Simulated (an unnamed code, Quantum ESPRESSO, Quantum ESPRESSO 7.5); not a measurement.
## Work function of Os(0001), 6 layers

Aim: the work function of each face of Os(0001), 6 layers, and how it moves with functional, pseudopotentials and boundary condition.

Program: Quantum ESPRESSO 7.5. Level of theory: plane-wave DFT, PBE, GBRV ultrasoft pseudopotentials (geometry and cross-check by the unnamed code with PAW datasets; geometry under PBE). Results are calculated unless marked as measured.

**What experiment says.**

For Os (polycrystalline sample, no single face), “Anisotropic work function of elemental crystals” (2019, arxiv:1902.07811) quotes earlier work: work function, loosely compared (polycrystalline sample, no single face) 4.84 eV.

### Step 1. Set-up

The cell holds 6 atoms: 6 Os. Cell: a = 2.740 Å, b = 2.740 Å, c = 26.816 Å, α = 90.0°, β = 90.0°, γ = 60.0°. It derives from Os. Vacuum lies along c.

### Step 2. Geometry from the unnamed code

A relaxation in the unnamed code fixes the structure of this slab for the runs on it.

The input, input.yaml:

```yaml
crystal:
  lattice:
    - [2.74, 0.0, 0.0]
    - [1.37, 2.3729096064, 0.0]
    - [0.0, 0.0, 26.81615]
  atoms:
    - { symbol: Os, position: [0.6666666667, 0.6666666667, 0.2983276869] }
    - { symbol: Os, position: [0.0, 0.0, 0.3789966121] }
    - { symbol: Os, position: [0.6666666667, 0.6666666667, 0.4596655374] }
    - { symbol: Os, position: [0.0, 0.0, 0.5403344626] }
    - { symbol: Os, position: [0.6666666667, 0.6666666667, 0.6210033879] }
    - { symbol: Os, position: [0.0, 0.0, 0.7016723131] }
kpoints:
  mp_grid: { grid: [12, 12, 1] }
hamiltonian:
  xc: pbe
scf:
  occupations: { method: fermi_dirac, width: 0.1 }
  convergence: { dr2_threshold: 1.0e-08 }
efield:
  axis: 3
  dipole_correction: true
  ramp_position: 0.97
  ramp_width: 0.04
relax:
  f_tol: 0.01
  constraints: [{ sites: [2, 3] }]
output:
  write_potential: true
  write_density: true
  volumetric_format: npy
```

Run with:

```bash
> dft run input.yaml --threads 4 --pin off --max-ram 8192MiB --backend cpu --events-out ev --progress --plain --runs-dir out
```

Numbers of over 12 decimals in the logs are rounded to 6 here.

What it wrote:

```text
Engine: dft, x86_64-unknown-linux-gnu
Pseudopotentials: kind: paw
Pseudopotential: Os, paw, valence charge 16, recommended cutoff 420 eV (normal), Os.paw
Functional definition: PBE
  parameter kappa = 0.804
  parameter beta = 0.066725
  exchange = pbe_x(kappa = kappa, mu = beta*pi^2/3)
  correlation = pbe_c(beta = beta)
Crystal: 6 atoms, lattice volume = 174.353 Å³
Basis set: ecut = 420 eV, 3419 PW (Γ), exchange–correlation on 40×40×360 points (8 copies of the dense FFT grid, shifted against one another)
Bands: 58, of which v1, the nominal top of the filled ones, is band 48 counted from 1 (47 counted from 0)
Symmetry: 6 space group operations
k-points: 19 of 144 (time reversal used)
Non-local potential: Os, projectors of the file, l = 0: 3, l = 1: 2, l = 2: 2, l = 3: 1
PAW form: soft (Blöchl's): semilocal exchange-correlation on the pseudo side does not see the compensation charge
PAW one-centre angular grid: Os, 590 points (default); XC on 64 Gauss nodes
Initial density: superposition of atomic densities (neutral atoms: chi_scale 0, normalization atom), corrected by the library's trained network
Initial wavefunctions: pseudopotential atomic-orbital guess
Functional: x = pbe(κ = 0.804, μ = 0.219515), c = pbe(β = 0.066725)
SCF iter   1: F=—  HF=-68304.884319 eV  |F-HF|=—  |Δ(HF+E_count)|=         —  Δρ=7.48e-3  dr2=4.75e-1  ethr=1.77e-3  p=-0.001 e·Å  D=-1.35e-3 V/Å  ΔV_dip=0.04 eV  dr2_dipole=9.57e-3  V_vac-E_F(+/−)=5.38/5.34 eV  ⟨swp⟩=8.3  Hψ=5292  notcnv=0
efield: sawtooth ramp at fractional position 0.9700 (set: `efield.ramp_position`, or a place that a band, a saddle search or an elastic batch's reference lends), width 0.0400; the density the first Hamiltonian is built on has a dipole p = -0.001 e·Å; the dipole correction subtracts the counter field D = -1.35e-3 V/Å, which shifts the + side's vacuum level by +0.04 eV against the − side's; the planar-averaged density in the ramp window peaks in size at 1.6e-4 e/Å³
preconditioner: auto → LDOS  [metal: Δε(μ)=0.100 eV  Ē_g=5.747 eV  σ=0.100 eV  W_gap=0.25  n_scr=20 (ndim 8)  ℏωp=19.5 eV  f_vac=0.462  D(μ)=4.76/eV (n_scr^D=18)  β→1.0]
SCF iter   2: F=—  HF=-68304.893685 eV  |F-HF|=—  |Δ(HF+E_count)|=   9.37e-3  Δρ=2.68e-3  dr2=2.74e-2  ethr=4.95e-4  p=-0.000 e·Å  D=-1.52e-4 V/Å  ΔV_dip=0.00 eV  dr2_dipole=1.57e-7  V_vac-E_F(+/−)=5.36/5.35 eV  ⟨swp⟩=2.4  Hψ=1676  notcnv=0
SCF iter   3: F=—  HF=-68304.889746 eV  |F-HF|=—  |Δ(HF+E_count)|=   3.94e-3  Δρ=1.22e-3  dr2=8.36e-3  ethr=2.86e-5  p=-0.000 e·Å  D=-9.46e-5 V/Å  ΔV_dip=0.00 eV  dr2_dipole=1.90e-6  V_vac-E_F(+/−)=5.39/5.39 eV  ⟨swp⟩=3.2  Hψ=2421  notcnv=0
SCF iter   4: F=—  HF=-68304.887988 eV  |F-HF|=—  |Δ(HF+E_count)|=   1.76e-3  Δρ=1.98e-4  dr2=1.14e-4  ethr=8.71e-6  p=-0.000 e·Å  D=-5.39e-5 V/Å  ΔV_dip=0.00 eV  dr2_dipole=3.86e-7  V_vac-E_F(+/−)=5.37/5.37 eV  ⟨swp⟩=2.1  Hψ=1599  notcnv=0
SCF iter   5: F=—  HF=-68304.887991 eV  |F-HF|=—  |Δ(HF+E_count)|=   3.48e-6  Δρ=8.11e-5  dr2=2.44e-5  ethr=1.19e-7  p=-0.000 e·Å  D=-3.28e-5 V/Å  ΔV_dip=0.00 eV  dr2_dipole=6.87e-10  V_vac-E_F(+/−)=5.37/5.37 eV  ⟨swp⟩=3.1  Hψ=2316  notcnv=0
SCF iter   6: F=—  HF=-68304.888005 eV  |F-HF|=—  |Δ(HF+E_count)|=   1.35e-5  Δρ=2.86e-5  dr2=4.85e-6  ethr=2.54e-8  p=-0.000 e·Å  D=-1.68e-5 V/Å  ΔV_dip=0.00 eV  dr2_dipole=1.58e-8  V_vac-E_F(+/−)=5.37/5.37 eV  ⟨swp⟩=2.5  Hψ=1661  notcnv=0
SCF iter   7: F=—  HF=-68304.888033 eV  |F-HF|=—  |Δ(HF+E_count)|=   2.79e-5  Δρ=1.07e-5  dr2=5.52e-7  ethr=5.05e-9  p=-0.000 e·Å  D=-7.11e-6 V/Å  ΔV_dip=0.00 eV  dr2_dipole=1.13e-8  V_vac-E_F(+/−)=5.36/5.36 eV  ⟨swp⟩=2.8  Hψ=1738  notcnv=0
SCF iter   8: F=—  HF=-68304.888033 eV  |F-HF|=—  |Δ(HF+E_count)|=   2.33e-7  Δρ=3.93e-6  dr2=3.27e-8  ethr=5.75e-10  p=-0.000 e·Å  D=-3.83e-6 V/Å  ΔV_dip=0.00 eV  dr2_dipole=5.82e-10  V_vac-E_F(+/−)=5.36/5.36 eV  ⟨swp⟩=2.8  Hψ=1757  notcnv=0
SCF iter   9: F=-68304.888033 eV  HF=-68304.888033 eV  |F-HF|=1.92e-9  |Δ(HF+E_count)|=   2.23e-8  Δρ=1.03e-6  dr2=3.81e-9  ethr=1.04e-11  p=-0.000 e·Å  D=-1.49e-6 V/Å  ΔV_dip=0.00 eV  dr2_dipole=1.07e-10  V_vac-E_F(+/−)=5.36/5.36 eV  ⟨swp⟩=11.1  Hψ=8222  notcnv=0
SCF 1 converged in 9 iterations: F = -68304.888033 eV  dr2 = 3.81e-9
  greatest PAW one-centre occupation: 1.000 electrons in one spin orbital (limit 2), on the Os atom at site 1 (counted from 0), in its partial waves of l = 0
relax step   1: F+E_penalty+E_count = -68304.88803276 eV  Δ(F+E_penalty+E_count) = +0.000e0 eV  max|allowed force component| = 9.245e-1 eV/Å  Δτ_max = 0.0000 Å  (9 SCF iters, accepted)
Initial density: handed on by an earlier stage of this run
Initial wavefunctions: those handed on with the density
iter 1 solved again at ethr=9.17e-4 eV; its pass at ethr=3.10e-3 eV (dr2=8.81e-1 eV) is discarded
SCF iter   1: F=—  HF=-68304.853584 eV  |F-HF|=—  |Δ(HF+E_count)|=         —  Δρ=9.06e-3  dr2=8.26e-1  ethr=9.17e-4  p=0.000 e·Å  D=5.53e-6 V/Å  ΔV_dip=-0.00 eV  dr2_dipole=1.61e-7  V_vac-E_F(+/−)=5.32/5.32 eV  ⟨swp⟩=2.0  Hψ=4093  notcnv=0
efield: sawtooth ramp at fractional position 0.9700 (set: `efield.ramp_position`, or a place that a band, a saddle search or an elastic batch's reference lends), width 0.0400; the density the first Hamiltonian is built on has a dipole p = 0.000 e·Å; the dipole correction subtracts the counter field D = 5.53e-6 V/Å, which shifts the + side's vacuum level by -0.00 eV against the − side's; the planar-averaged density in the ramp window peaks in size at 4.5e-6 e/Å³
preconditioner: auto → LDOS  [metal: Δε(μ)=0.020 eV  Ē_g=5.937 eV  σ=0.100 eV  W_gap=0.05  n_scr=20 (ndim 8)  ℏωp=19.5 eV  f_vac=0.472  D(μ)=4.70/eV (n_scr^D=18)  β→1.0]
SCF iter   2: F=—  HF=-68304.866028 eV  |F-HF|=—  |Δ(HF+E_count)|=   1.24e-2  Δρ=6.89e-3  dr2=2.70e-1  ethr=8.60e-4  p=0.000 e·Å  D=1.31e-4 V/Å  ΔV_dip=-0.00 eV  dr2_dipole=1.24e-5  V_vac-E_F(+/−)=5.19/5.19 eV  ⟨swp⟩=2.9  Hψ=1918  notcnv=0
SCF iter   3: F=—  HF=-68304.804350 eV  |F-HF|=—  |Δ(HF+E_count)|=   6.17e-2  Δρ=1.10e-3  dr2=5.43e-3  ethr=2.81e-4  p=0.000 e·Å  D=2.26e-5 V/Å  ΔV_dip=-0.00 eV  dr2_dipole=1.28e-8  V_vac-E_F(+/−)=5.25/5.25 eV  ⟨swp⟩=2.7  Hψ=2022  notcnv=0
SCF iter   4: F=—  HF=-68304.803679 eV  |F-HF|=—  |Δ(HF+E_count)|=   6.71e-4  Δρ=5.16e-4  dr2=1.04e-3  ethr=5.66e-6  p=-0.000 e·Å  D=-9.62e-6 V/Å  ΔV_dip=0.00 eV  dr2_dipole=4.76e-7  V_vac-E_F(+/−)=5.25/5.25 eV  ⟨swp⟩=3.1  Hψ=2059  notcnv=0
[...]
SCF iter   5: F=—  HF=-68304.944462 eV  |F-HF|=—  |Δ(HF+E_count)|=   1.52e-5  Δρ=1.39e-4  dr2=3.56e-5  ethr=2.40e-7  p=0.000 e·Å  D=3.48e-6 V/Å  ΔV_dip=-0.00 eV  dr2_dipole=7.30e-8  V_vac-E_F(+/−)=5.32/5.32 eV  ⟨swp⟩=2.8  Hψ=1944  notcnv=0
SCF iter   6: F=—  HF=-68304.944469 eV  |F-HF|=—  |Δ(HF+E_count)|=   6.36e-6  Δρ=5.43e-5  dr2=8.10e-6  ethr=3.71e-8  p=0.000 e·Å  D=1.96e-6 V/Å  ΔV_dip=-0.00 eV  dr2_dipole=1.47e-9  V_vac-E_F(+/−)=5.31/5.31 eV  ⟨swp⟩=2.6  Hψ=1798  notcnv=0
SCF iter   7: F=—  HF=-68304.944487 eV  |F-HF|=—  |Δ(HF+E_count)|=   1.84e-5  Δρ=1.41e-5  dr2=2.67e-7  ethr=8.44e-9  p=-0.000 e·Å  D=-1.23e-6 V/Å  ΔV_dip=0.00 eV  dr2_dipole=3.38e-9  V_vac-E_F(+/−)=5.31/5.31 eV  ⟨swp⟩=2.6  Hψ=1605  notcnv=0
SCF iter   8: F=—  HF=-68304.944488 eV  |F-HF|=—  |Δ(HF+E_count)|=   5.19e-7  Δρ=3.23e-6  dr2=2.68e-8  ethr=2.78e-10  p=-0.000 e·Å  D=-3.93e-7 V/Å  ΔV_dip=0.00 eV  dr2_dipole=2.75e-10  V_vac-E_F(+/−)=5.31/5.31 eV  ⟨swp⟩=3.4  Hψ=2364  notcnv=0
SCF iter   9: F=-68304.944488 eV  HF=-68304.944488 eV  |F-HF|=7.84e-9  |Δ(HF+E_count)|=   2.91e-8  Δρ=1.21e-6  dr2=4.71e-9  ethr=1.04e-11  p=-0.000 e·Å  D=-2.08e-6 V/Å  ΔV_dip=0.00 eV  dr2_dipole=1.04e-10  V_vac-E_F(+/−)=5.31/5.31 eV  ⟨swp⟩=11.2  Hψ=8341  notcnv=0
SCF 3 converged in 9 iterations: F = -68304.944488 eV  dr2 = 4.71e-9
  greatest PAW one-centre occupation: 1.000 electrons in one spin orbital (limit 2), on the Os atom at site 4 (counted from 0), in its partial waves of l = 0
relax step   3: F+E_penalty+E_count = -68304.94448775 eV  Δ(F+E_penalty+E_count) = -5.645e-2 eV  max|allowed force component| = 1.452e-1 eV/Å  Δτ_max = 0.0537 Å  (9 SCF iters, accepted)
SCF iter   1: F=—  HF=-68304.945957 eV  |F-HF|=—  |Δ(HF+E_count)|=         —  Δρ=5.32e-4  dr2=2.86e-3  ethr=3.86e-5  p=-0.000 e·Å  D=-2.44e-6 V/Å  ΔV_dip=0.00 eV  dr2_dipole=1.18e-9  V_vac-E_F(+/−)=5.32/5.32 eV  ⟨swp⟩=2.1  Hψ=1899  notcnv=0
efield: sawtooth ramp at fractional position 0.9700 (set: `efield.ramp_position`, or a place that a band, a saddle search or an elastic batch's reference lends), width 0.0400; the density the first Hamiltonian is built on has a dipole p = -0.000 e·Å; the dipole correction subtracts the counter field D = -2.44e-6 V/Å, which shifts the + side's vacuum level by +0.00 eV against the − side's; the planar-averaged density in the ramp window peaks in size at 7.8e-6 e/Å³
preconditioner: auto → LDOS  [metal: Δε(μ)=0.105 eV  Ē_g=5.791 eV  σ=0.100 eV  W_gap=0.26  n_scr=20 (ndim 8)  ℏωp=19.5 eV  f_vac=0.465  D(μ)=4.47/eV (n_scr^D=18)  β→1.0]
SCF iter   2: F=—  HF=-68304.945992 eV  |F-HF|=—  |Δ(HF+E_count)|=   3.56e-5  Δρ=4.31e-4  dr2=1.09e-3  ethr=2.98e-6  p=-0.000 e·Å  D=-4.54e-6 V/Å  ΔV_dip=0.00 eV  dr2_dipole=1.71e-7  V_vac-E_F(+/−)=5.33/5.33 eV  ⟨swp⟩=2.3  Hψ=1781  notcnv=0
SCF iter   3: F=—  HF=-68304.945749 eV  |F-HF|=—  |Δ(HF+E_count)|=   2.43e-4  Δρ=7.83e-5  dr2=2.14e-5  ethr=1.13e-6  p=0.000 e·Å  D=9.34e-8 V/Å  ΔV_dip=-0.00 eV  dr2_dipole=2.11e-8  V_vac-E_F(+/−)=5.32/5.32 eV  ⟨swp⟩=3.1  Hψ=2019  notcnv=0
SCF iter   4: F=—  HF=-68304.945732 eV  |F-HF|=—  |Δ(HF+E_count)|=   1.67e-5  Δρ=2.81e-5  dr2=2.45e-6  ethr=2.22e-8  p=-0.000 e·Å  D=-1.66e-6 V/Å  ΔV_dip=0.00 eV  dr2_dipole=2.07e-9  V_vac-E_F(+/−)=5.32/5.32 eV  ⟨swp⟩=2.4  Hψ=2039  notcnv=0
SCF iter   5: F=—  HF=-68304.945750 eV  |F-HF|=—  |Δ(HF+E_count)|=   1.71e-5  Δρ=1.38e-5  dr2=3.13e-7  ethr=2.55e-9  p=-0.000 e·Å  D=-1.60e-6 V/Å  ΔV_dip=0.00 eV  dr2_dipole=1.20e-10  V_vac-E_F(+/−)=5.32/5.32 eV  ⟨swp⟩=2.9  Hψ=2002  notcnv=0
SCF iter   6: F=—  HF=-68304.945750 eV  |F-HF|=—  |Δ(HF+E_count)|=   4.10e-7  Δρ=5.11e-6  dr2=7.20e-8  ethr=3.26e-10  p=-0.000 e·Å  D=-1.58e-6 V/Å  ΔV_dip=0.00 eV  dr2_dipole=1.52e-11  V_vac-E_F(+/−)=5.32/5.32 eV  ⟨swp⟩=3.1  Hψ=2260  notcnv=0
SCF iter   7: F=-68304.945750 eV  HF=-68304.945750 eV  |F-HF|=8.48e-9  |Δ(HF+E_count)|=   2.19e-8  Δρ=1.89e-6  dr2=9.31e-9  ethr=1.04e-11  p=-0.000 e·Å  D=-2.02e-6 V/Å  ΔV_dip=0.00 eV  dr2_dipole=8.25e-15  V_vac-E_F(+/−)=5.32/5.32 eV  ⟨swp⟩=9.1  Hψ=8634  notcnv=0
SCF 4 converged in 7 iterations: F = -68304.945750 eV  dr2 = 9.31e-9
relax step   4: F+E_penalty+E_count = -68304.94574995 eV  Δ(F+E_penalty+E_count) = -1.262e-3 eV  max|allowed force component| = 6.585e-3 eV/Å  Δτ_max = 0.0076 Å  (7 SCF iters, accepted)
NSCF: frozen V_eff on 19 k-points
the band table was solved once a step of the walk had ended and its energy, with any forces and stress, was formed, with the checks that follow a solve (4756 applications of the Hamiltonian). They found nothing against the state; the energy, forces and stress were not computed again (output.eigenvalues in the input reference)
WARN: The output density's exchange-correlation potential varies sharply where the density is thin. Do not read a vacuum level from v_tot or v_xc, or from such a field of the output density. On a cell that repeats whose density bears no net charge and no dipole along the vacuum's axis use v_es (v_loc + v_h of the components); under efield.dipole_correction with no amplitude use v_es + v_field, which holds any externa [...]
SCF converged after 7 iterations
Free energy (F): -68304.945750 eV
Harris-Foulkes:  -68304.945750 eV  (|F-HF|=8.48e-9)
Internal energy: -68304.795059 eV  (E = F + TS)
E sigma→0 (E₀):  -68304.870405 eV
Entropy (-TS):   -0.150691 eV (-25.115 meV/atom)
Fermi energy:    9.827857 eV
Dipole field:    D = -0.000002 V/Å  (p = -0.000002 e·Å, saw-weighted, corrected)
Work function:   Φ+ = 5.3214 eV   Φ− = 5.3213 eV
Levels:          The Fermi level and band energies are counted from a zero that moves with the ramp; work functions are not
--- Per-component energies (eV) ---
  E_band       = -1932.296391
  E_kinetic    = 3367.769928
  E_local      = -161077.439078  (includes V_loc(G=0)·N_el)
  E_nonlocal   = -11.451002
  E_hartree    = 79372.897844
  E_xc         = -1597.546818
  E_vxc        = -1700.624182  (∫ρ·V_xc dr)
  E_paw        = -54070.365269  (= ΣΔE_a)
  E_vpaw       = -1256.362219  (= ΣTr[D̂ρ^β])
  E_aug_tail   = -0.000497  (compensation charges beyond the density's cutoff)
  E_efield     = 0.000000  (sawtooth field / dipole correction)
  E_vefield    = 0.000055  (∫n·V_field dr)
  E_ewald      = 65711.339835
  E_smearing   = -0.150691  (= −TS)
  E_closure    = -0.000000  (closes the sum)
  Σ components = -68304.945750   (vs F -68304.945750, Δ=0.00e0)
--- Forces (eV/Å), atoms counted from 1 ---
  atom   1  Os     0.00000000     0.00000000     0.00658482
  atom   2  Os     0.00000000    -0.00000000    -0.00302148
  atom   3  Os     0.00000000     0.00000000    -0.58952507
  atom   4  Os     0.00000000    -0.00000000     0.58952631
  atom   5  Os     0.00000000     0.00000000     0.00297481
  atom   6  Os     0.00000000    -0.00000000    -0.00654097
  max |Σ_I F_I| component: 1.56e-6 eV/Å
--- Band table (eV; the first three rows and the last of 19) ---
  k-point 0: bands = [... 44 lower, 7.5339, 7.5339, 7.9563, 8.6669, 8.6669, 9.4224, 9.4224, 9.6256, ... 6 higher]
  k-point 1: bands = [... 44 lower, 7.6055, 7.7323, 7.9782, 8.4758, 8.5826, 9.0255, 9.2899, 9.3472, ... 6 higher]
  k-point 2: bands = [... 44 lower, 7.7277, 7.9780, 8.0731, 8.3048, 8.4738, 8.7684, 9.1065, 9.3385, ... 6 higher]
  k-point 18: bands = [... 44 lower, 8.3587, 8.9563, 10.1388, 10.7959, 10.7959, 11.2952, 11.3356, 11.3356, ... 6 higher]
--- Relaxed structure (4 steps of the walk, 3 accepted, 0 SCFs on fresh bases) ---
  F+E_penalty+E_count = -68304.94574995 eV   max|allowed force component| = 6.585e-3 eV/Å
  atoms:
    - { symbol: Os, position: [0.666667, 0.666667, 0.300048] }
    - { symbol: Os, position: [0, 0, 0.378287] }
    - { symbol: Os, position: [0.666667, 0.666667, 0.459666] }
    - { symbol: Os, position: [0.0, 0.0, 0.540334] }
    - { symbol: Os, position: [0.666667, 0.666667, 0.621713] }
    - { symbol: Os, position: [0, 0, 0.699952] }
```

Elapsed: 13 s, on 4 threads of Intel Xeon Platinum 8488C (Sapphire Rapids), shared host; peak memory 0.64 GiB.

The steps of the relaxation:

```csv
step,energy less that of the first step (eV),largest force component (eV/Å)
1,0.0000,0.9245
2,0.0844,1.6071
3,-0.0565,0.1452
4,-0.0577,0.0066
```

Relaxation step 2 was tried and not accepted.

Forces are held to the 6 operations that the run works with; a distortion that breaks them can't arise in this run.

The atoms that moved most (Å):

```csv
atom,dx,dy,dz,length
Os6,0.000,0.000,-0.046,0.046
Os1,0.000,0.000,0.046,0.046
Os5,0.000,0.000,0.019,0.019
Os2,0.000,0.000,-0.019,0.019
```

Final coordinates:

```xyz
6
Lattice="2.7400 0.0000 0.0000 1.3700 2.3729 0.0000 0.0000 0.0000 26.8162" Properties=species:S:1:pos:R:3
Os    2.7400    1.5819    8.0461
Os    0.0000    0.0000   10.1442
Os    2.7400    1.5819   12.3265
Os    0.0000    0.0000   14.4897
Os    2.7400    1.5819   16.6720
Os    0.0000    0.0000   18.7700
```

The relaxation lowers the energy by 10 meV an atom. Held were the atoms numbered 3 and 4; the forces quoted are those on the free ones.

Numbers from this step:

| Item | Value |
| --- | --- |
| free energy | -68304.9457 eV |
| energy at zero smearing | -68304.8704 eV |
| smearing term TS | 0.1507 eV |
| Fermi energy | 9.828 eV |
| symmetry operations | 6 |
| work function of the upper face | 5.321 eV |
| work function of the lower face | 5.321 eV |
| dipole along the normal | -2.07e-6 e·Å |

(Continued in part 2 of 5.)

[Logs are printed without paths, hosts, clocks, repeated set-up lines and the standing remarks that a program may print on its own settings, such as how far it seeks lower states.]

[Hosts, paths, dates, database ids (printed as entryN), source tags and the programs' standing remarks are cut or masked in the printed files.]

[Maps of the electrostatic potential energy from the unnamed code leave out the sawtooth potential of an applied field or a dipole correction, so their vacuum need not be flat; planar profiles and work functions include it.]
